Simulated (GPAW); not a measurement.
## Monolayer T-CdBr2: surface electronic structure

How far below the vacuum do the levels of monolayer T-CdBr2 lie, and where along the normal do they sit? Spin–orbit coupling is left out of the bands unless a step names it.

Calculated with GPAW 26.7.0; DFT, PBEsol, PAW datasets of GPAW, plane waves, scalar-relativistic.

This is a report of a sequence of runs, with most program output left out.

### 1. Starting point

It takes space group R-3m (No. 166, trigonal). The conventional cell has a = 4.018 Å, b = 4.018 Å, c = 39.682 Å, α = 90.00°, β = 90.00°, γ = 120.00°. Nearest to Cd lie 6 Br at 2.80 Å. Nearest to Br lie 3 Cd at 2.80 Å. Br has 3 Cd at 2.80 Å nearest. Farther neighbours and most contacts between anions are not listed.

As a file:

```xyz
6
Lattice="2.0092 1.1600 13.2274 -2.0092 1.1600 13.2274 0.0000 -2.3201 13.2274" Properties=species:S:1:pos:R:3 pbc="T T T"
Cd    0.0000    0.0000   19.8411
Cd    0.0000    0.0000    0.0000
Br    0.0000    0.0000   14.7913
Br    0.0000    0.0000   24.8909
Br    0.0000    0.0000   31.5047
Br    0.0000    0.0000    8.1775
```

### 2. The crystal that the slab is cut from

The crystal itself, as given and without relaxation, is the reference for what the surface changes.

The input, run.py:

```python
import json
import numpy as np
from ase import Atoms
from ase.parallel import paropen
from gpaw import GPAW, PW, FermiDirac, Mixer, MixerDif, setup_paths

setup_paths.insert(0, '.')
atoms = Atoms(['Cd', 'Cd', 'Br', 'Br', 'Br', 'Br'],
              cell=[[2.00925, 1.160041, 13.227404], [-2.00925, 1.160041, 13.227404], [0.0, -2.320081, 13.227404]],
              scaled_positions=[[0.5, 0.5, 0.5], [0.0, 0.0, 0.0], [0.372743, 0.372743, 0.372743], [0.627257, 0.627257, 0.627257], [0.793924, 0.793924, 0.793924], [0.206076, 0.206076, 0.206076]],
              pbc=(True, True, True))
params = dict(mode=PW(420),
              xc='PBEsol',
              kpts={'size': (8, 8, 8), 'gamma': True},
              occupations=FermiDirac(0.02),
              nbands=-4,
              maxiter=200,
              txt='gs.txt')
atoms.calc = calc = GPAW(**params)
atoms.get_potential_energy()
ef = calc.get_fermi_level()
nk, ns = len(calc.get_ibz_k_points()), calc.get_number_of_spins()
out = dict(free=atoms.get_potential_energy(force_consistent=True), ef=ef, nel=calc.get_number_of_electrons(), cell=atoms.cell[:], frac=atoms.get_scaled_positions(wrap=False),
           eig=[[calc.get_eigenvalues(k, s) for k in range(nk)] for s in range(ns)], forces=atoms.get_forces(apply_constraint=False))
with paropen('out.json', 'w') as f:
    json.dump(out, f, default=lambda a: a.tolist())
```

Launch:

```sh
gpaw-setup -f PBEsol Cd > setup.log
gpaw-setup -f PBEsol Br > setup.log
OMP_NUM_THREADS=1 mpirun -n 4 gpaw python run.py > run.log
```

The job ended after 4.7 min (4 MPI ranks of Arm Neoverse V2, shared host; 19 min of CPU time).

Numbers from this step:

```yaml
free_energy: -15.05 eV
fermi_energy: 2.434 eV
gap_on_the_k_mesh: 2.773 eV
```

At this level the gap is 2.77 eV on the k-mesh of the self-consistent run, which can miss the band edges.

### 3. Relaxing the atoms

System of this step: CdBr2. The cell holds 3 atoms: 2 Br and 1 Cd. Cell: a = 4.018 Å, b = 4.018 Å, c = 18.128 Å, α = 90.0°, β = 90.0°, γ = 120.0°. It derives from CdBr2. How the cell was made: sheets cut from a layered crystal; 1 sheet. Regions: L1, 1 atom (1 Br); L2, 1 atom (1 Cd); L3, 1 atom (1 Br). Vacuum lies along c.

The cut or typed positions aren't at rest, and spectra shift with geometry, so the relaxation comes first.

The input, run.py:

```python
import json
import numpy as np
from ase import Atoms
from ase.parallel import paropen
from gpaw import GPAW, PW, FermiDirac, Mixer, MixerDif, setup_paths
from ase.constraints import FixAtoms
from ase.optimize import BFGS

setup_paths.insert(0, '.')
atoms = Atoms(['Br', 'Cd', 'Br'],
              cell=[[4.018499, 0.0, 0.0], [-2.00925, 3.480122, 0.0], [0.0, 0.0, 18.127661]],
              scaled_positions=[[0.0, 0.0, 0.586268], [0.333333, 0.666667, 0.5], [0.666667, 0.333333, 0.413732]],
              pbc=(True, True, True))
params = dict(mode=PW(420),
              xc='PBEsol',
              kpts={'size': (6, 6, 1), 'gamma': True},
              occupations=FermiDirac(0.02),
              nbands=-8,
              maxiter=200,
              txt='gs.txt',
              mixer=Mixer(0.05, 8, 80))
atoms.calc = calc = GPAW(**params)
opt = BFGS(atoms, trajectory='relax.traj', logfile='relax.log')
done = opt.run(fmax=0.03, steps=45)
atoms.get_potential_energy()
ef = calc.get_fermi_level()
nk, ns = len(calc.get_ibz_k_points()), calc.get_number_of_spins()
out = dict(free=atoms.get_potential_energy(force_consistent=True), ef=ef, nel=calc.get_number_of_electrons(), cell=atoms.cell[:], frac=atoms.get_scaled_positions(wrap=False),
           eig=[[calc.get_eigenvalues(k, s) for k in range(nk)] for s in range(ns)], forces=atoms.get_forces(apply_constraint=False), done=bool(done))
out['v'] = calc.get_electrostatic_potential().mean(axis=(0, 1))
with paropen('out.json', 'w') as f:
    json.dump(out, f, default=lambda a: a.tolist())
```

Launch:

```sh
gpaw-setup -f PBEsol Br > setup.log
gpaw-setup -f PBEsol Cd > setup.log
OMP_NUM_THREADS=1 mpirun -n 4 gpaw python run.py > run.log
```

Wall time 28 s (4 MPI ranks); 1.9 min of CPU time.

Step by step:

```
step  energy less that of the first step (eV)  largest force (eV/Å)
   1                                   0.0000                0.1910
   2                                  -0.0010                0.1800
   3                                  -0.0061                0.0643
   4                                  -0.0068                0.0032
```

The atoms that moved most (Å):

```
atom     dx     dy      dz  length
 Br1  0.000  0.000  -0.035   0.035
 Br3  0.000  0.000   0.035   0.035
```

Final coordinates:

```xyz
3
Lattice="4.0185 0.0000 0.0000 -2.0093 3.4801 0.0000 0.0000 0.0000 18.1277" Properties=species:S:1:pos:R:3
Br    0.0000    0.0000   10.5922
Cd    0.0000    2.3201    9.0638
Br    2.0093    1.1600    7.5354
```

This step gave:

| Quantity | Value |
| --- | --- |
| free energy | -7.514 eV |
| Fermi energy | -2.342 eV |
| gap on the k-mesh | 3.297 eV |
| ionisation potential, upper face | 7.256 eV |
| upper vacuum level less the lowest empty level (Kohn–Sham affinity) | 3.958 eV |
| ionisation potential, lower face | 7.256 eV |

The relaxation ends 2.3 meV an atom lower, with a reported largest force of 0.0032 eV/Å.

### 4. Bands by layer

The main run: bands along the zone's path, the DOS and the planar potential.

The input, run.py:

```python
import json
import numpy as np
from ase import Atoms
from ase.parallel import paropen
from gpaw import GPAW, PW, FermiDirac, Mixer, MixerDif, setup_paths

setup_paths.insert(0, '.')
atoms = Atoms(['Br', 'Cd', 'Br'],
              cell=[[4.018499, 0.0, 0.0], [-2.00925, 3.480122, 0.0], [0.0, 0.0, 18.127661]],
              scaled_positions=[[-0.0, 0.0, 0.584312], [0.333333, 0.666667, 0.499999], [0.666667, 0.333333, 0.415686]],
              pbc=(True, True, True))
params = dict(mode=PW(420),
              xc='PBEsol',
              kpts={'size': (6, 6, 1), 'gamma': True},
              occupations=FermiDirac(0.02),
              nbands=-8,
              maxiter=200,
              txt='gs.txt',
              mixer=Mixer(0.05, 8, 80))
atoms.calc = calc = GPAW(**params)
atoms.get_potential_energy()
ef = calc.get_fermi_level()
nk, ns = len(calc.get_ibz_k_points()), calc.get_number_of_spins()
out = dict(free=atoms.get_potential_energy(force_consistent=True), ef=ef, nel=calc.get_number_of_electrons(), cell=atoms.cell[:], frac=atoms.get_scaled_positions(wrap=False),
           eig=[[calc.get_eigenvalues(k, s) for k in range(nk)] for s in range(ns)], forces=atoms.get_forces(apply_constraint=False))
out['v'] = calc.get_electrostatic_potential().mean(axis=(0, 1))
out['site_potential'] = calc.get_atomic_electrostatic_potentials()
dos = calc.dos(shift_fermi_level=False)
e = ef + np.arange(-30, 12, 0.05)
out['e'], out['dos'] = e - ef, dos.raw_dos(e, width=0.12)
kpts = [[0.333333, 0.333333, 0.0], [0.316667, 0.316667, 0.0], [0.3, 0.3, 0.0], [0.283333, 0.283333, 0.0], ..., [0.35, 0.3, 0.0]]  # list cut here
bands = calc.fixed_density(kpts=kpts, symmetry='off', txt='bands.txt', convergence={'bands': -2})
out['band_e'] = [[bands.get_eigenvalues(k, s) for k in range(len(kpts))] for s in range(ns)]
bands.write('bands.gpw', mode='all')
with paropen('out.json', 'w') as f:
    json.dump(out, f, default=lambda a: a.tolist())
```

The job ended after 29 s (4 MPI ranks; 1.9 min of CPU time).

Numbers from this step:

```yaml
fermi_energy: -2.295 eV
ionisation_potential_upper_face: 7.255 eV
ionisation_potential_lower_face: 7.255 eV
```

A(k,E), total over k along the path and E. Zero: valence-band maximum.

Values in eV⁻¹, 12 rows by 16 columns, each cell a mean:
```
0.05 0.05 0.06 0.10 0.46 0.91 0.50 0.77 0.91 0.84 0.81 0.79 0.80 0.32 0.05 0.05
0.85 0.81 0.79 0.73 0.27 0.14 0.54 0.28 0.13 0.35 0.25 0.10 0.08 0.12 0.58 0.84
0.12 0.14 0.16 0.24 0.73 0.87 0.65 0.81 0.87 0.64 0.73 0.87 0.88 0.84 0.38 0.12
0.03 0.03 0.03 0.03 0.04 0.10 0.34 0.19 0.06 0.04 0.04 0.05 0.05 0.04 0.03 0.03
0.03 0.03 0.03 0.04 0.04 0.05 0.06 0.06 0.05 0.04 0.04 0.04 0.04 0.03 0.03 0.03
0.08 0.09 0.10 0.11 0.13 0.19 0.26 0.23 0.17 0.15 0.14 0.13 0.13 0.11 0.09 0.08
1.77 1.76 1.82 2.20 2.67 3.57 4.07 3.94 3.11 2.08 1.85 1.81 1.79 1.80 1.78 1.77
0.67 1.10 1.40 1.92 1.94 1.04 0.45 0.62 1.47 2.19 1.88 1.84 1.82 1.72 1.17 0.67
2.26 1.85 1.52 0.66 0.19 0.17 0.18 0.17 0.18 0.49 0.98 0.92 0.70 0.92 1.71 2.26
0.94 0.94 0.93 0.91 0.87 0.85 0.82 0.83 0.86 0.89 0.93 1.04 1.26 1.15 0.98 0.94
0.10 0.09 0.07 0.05 0.04 0.04 0.03 0.03 0.04 0.05 0.07 0.10 0.12 0.12 0.11 0.10
0.02 0.02 0.02 0.02 0.02 0.01 0.01 0.01 0.02 0.02 0.02 0.02 0.02 0.02 0.02 0.02
```
Columns: k along the path (Å⁻¹) from 0 to 2.47; rows upwards: E (eV) from -5.71 to 6.21.

A(k,E), top over k along the path and E. Zero: valence-band maximum.

Ten even steps from '0' (0.00 eV⁻¹) to '9' (1.57 eV⁻¹), each cell a mean:
```
000000001200000222222222100000
000000000022222100000000000000
000000000000100000000000000000
111111111000000001110000001211
000000001210001210001122210000
000000000002221000000000000000
000000000000000000000000000000
000000000000000000000000000000
000000000000000000000000000000
000000000000000000000000000000
000000000000000000000000000000
222333345577876544445555543222
444445666799999985322111123444
001233236410001345665443321100
333224540000000012211223344433
655432000000000000122100001356
000000001111111110001222222100
222222211100000111222222222222
000000000000000000000000000000
000000000000000000000000000000
000000000000000000000000000000
000000000000000000000000000000
```
Columns: k along the path (Å⁻¹) from 0 to 2.47; rows upwards: E (eV) from -5.71 to 6.21.

A(k,E), middle over k along the path and E. Zero: valence-band maximum.

Ten even steps from '_' (0.00 eV⁻¹) to '@' (0.51 eV⁻¹), each cell a mean:
```
________________..::__________::--==++++++++++++==..________
____________________::::::::::..____________________________
::............__________..____________________________....::
%%%%%%%%%%%%%%##==..____________--**##**==....__..--##%%%%%%
______________..--**==..__..--**==::..::++%%%%%%%%**::______
____________________::++++++--______________________________
____________________________________________________________
____________________________________________________________
____________________________________________________________
____________________________________________________________
____________________________________________________________
::::::::::::::::::::::::--::::........::::------------::::::
------::::::--====++**************==--::::..........::------
______::::::..--++--..______..::----==++++++======--::______
::::----++****==________________..----....::----==++++==::::
@@@@%%**==::________________________..----..______..::++%%@@
........____..::--++++++++++++++==::......--========--::....
**************++==--::::::::::--==++********++++++++++++****
........__________________________________....::::..........
____________________________________________________________
____________________________________________________________
____________________________________________________________
```
Columns: k along the path (Å⁻¹) from 0 to 2.47; rows upwards: E (eV) from -5.71 to 6.21.

Peaks of A(k,E) at the labelled points: for each region the eleven nearest the zero at most, each over 6 % of that point's highest, and the highest may be left out; weight and spread sum the levels within three half widths or 0.3 eV, so near peaks share levels. Peaks of the spectral function, the first 40 of 49 rows:

```
point  weight on  E (eV)  A (1/eV)  weight near the peak  rms spread of levels (eV)
    K      total   -3.45     3.234                     1                          0
    K      total   -2.19      6.58                     2                          0
    K      total   -1.83     3.679                     1                          0
    K      total   -0.35     6.403                     2                          0
    K      total    4.51     3.195                     1                          0
    K        top   -3.45     0.786                 0.242                          0
    K        top   -2.19      1.94                 0.585                          0
    K        top   -1.83     1.316                 0.368                          0
    K        top   -0.35     2.101                 0.656                          0
    K        top    4.51     0.742                 0.232                          0
    K     middle   -3.45     0.738                  0.23                          0
    K     middle   -2.19     1.125                 0.351                          0
    K     middle   -0.35     0.621                 0.193                          0
    K     middle    4.51     1.057                 0.331                          0
    Γ      total   -2.97     3.183                     1                          0
    Γ      total   -0.45     7.314                     3                      0.092
    Γ      total    0.01     6.698                     2                          0
    Γ      total    3.29     3.179                     1                          0
    Γ      total    5.23     3.191                     1                          0
    Γ        top   -2.97     0.785                 0.246                          0
    Γ        top   -0.45     2.623                 1.021                      0.088
    Γ        top    0.01     2.534                  0.76                          0
    Γ        top    3.29     0.753                 0.236                          0
    Γ        top    5.23     0.986                 0.309                          0
    Γ     middle   -2.97     0.834                 0.264                          0
    Γ     middle   -0.65     0.449                 0.213                      0.097
    Γ     middle   -0.47     0.395                 0.213                      0.097
    Γ     middle    0.01     0.296                 0.086                          0
    Γ     middle    3.29     0.683                 0.216                          0
    Γ     middle    5.23     0.299                 0.094                          0
    M      total   -3.51     3.252                     1                          0
    M      total   -2.73     3.254                     1                          0
    M      total   -1.37     5.428                     2                      0.043
    M      total   -0.19     4.428                     2                      0.069
    M      total   -0.11     4.436                     2                      0.069
    M      total    3.83     3.193                     1                          0
    M      total    6.11     3.193                     1                          0
    M        top   -3.51     0.823                 0.252                          0
    M        top   -2.73     1.003                 0.309                          0
    M        top   -1.37     1.711                  0.63                      0.043
```

From the valence-band maximum. The planar mean, electrostatic potential by z:

z (Å), planar mean, electrostatic potential (eV) and a bar from the least value:
```
      0.0       7.26 ##############################
      0.5       7.26 ##############################
      1.0       7.26 ##############################
      1.5       7.26 ##############################
      2.0       7.26 ##############################
      2.5       7.26 ##############################
      3.0       7.26 ##############################
      3.5       7.25 ##############################
      4.0       7.25 ##############################
      4.5       7.25 ##############################
      5.0       7.24 ##############################
      5.5       7.19 ##############################
      6.0       6.95 #############################
      6.5       5.73 ###########################
      7.0       0.35 #################
      7.5      -8.39 
      8.0      -3.10 ##########
      8.5      -2.14 ############
      9.0      -8.51 
      9.5      -3.80 #########
     10.0      -1.63 #############
     10.5      -8.32 
     11.0      -2.19 ############
     11.5       4.97 ##########################
     12.0       6.80 #############################
     12.5       7.16 ##############################
     13.0       7.24 ##############################
     13.5       7.25 ##############################
     14.0       7.25 ##############################
     14.5       7.25 ##############################
     15.0       7.26 ##############################
     15.5       7.26 ##############################
     16.0       7.26 ##############################
     16.5       7.26 ##############################
     17.0       7.26 ##############################
     17.5       7.26 ##############################
     18.0       7.26 ##############################
```

[end of part 1 of 2]

[Logs are printed without paths, hosts, clocks, repeated set-up lines and the standing remarks that a program may print on its own settings, such as how far it seeks lower states.]

[Hosts, paths, dates, database ids (printed as entryN), source tags and the programs' standing remarks are cut or masked in the printed files.]

[Maps of the electrostatic potential energy from the unnamed code leave out the sawtooth potential of an applied field or a dipole correction, so their vacuum need not be flat; work functions include it.]
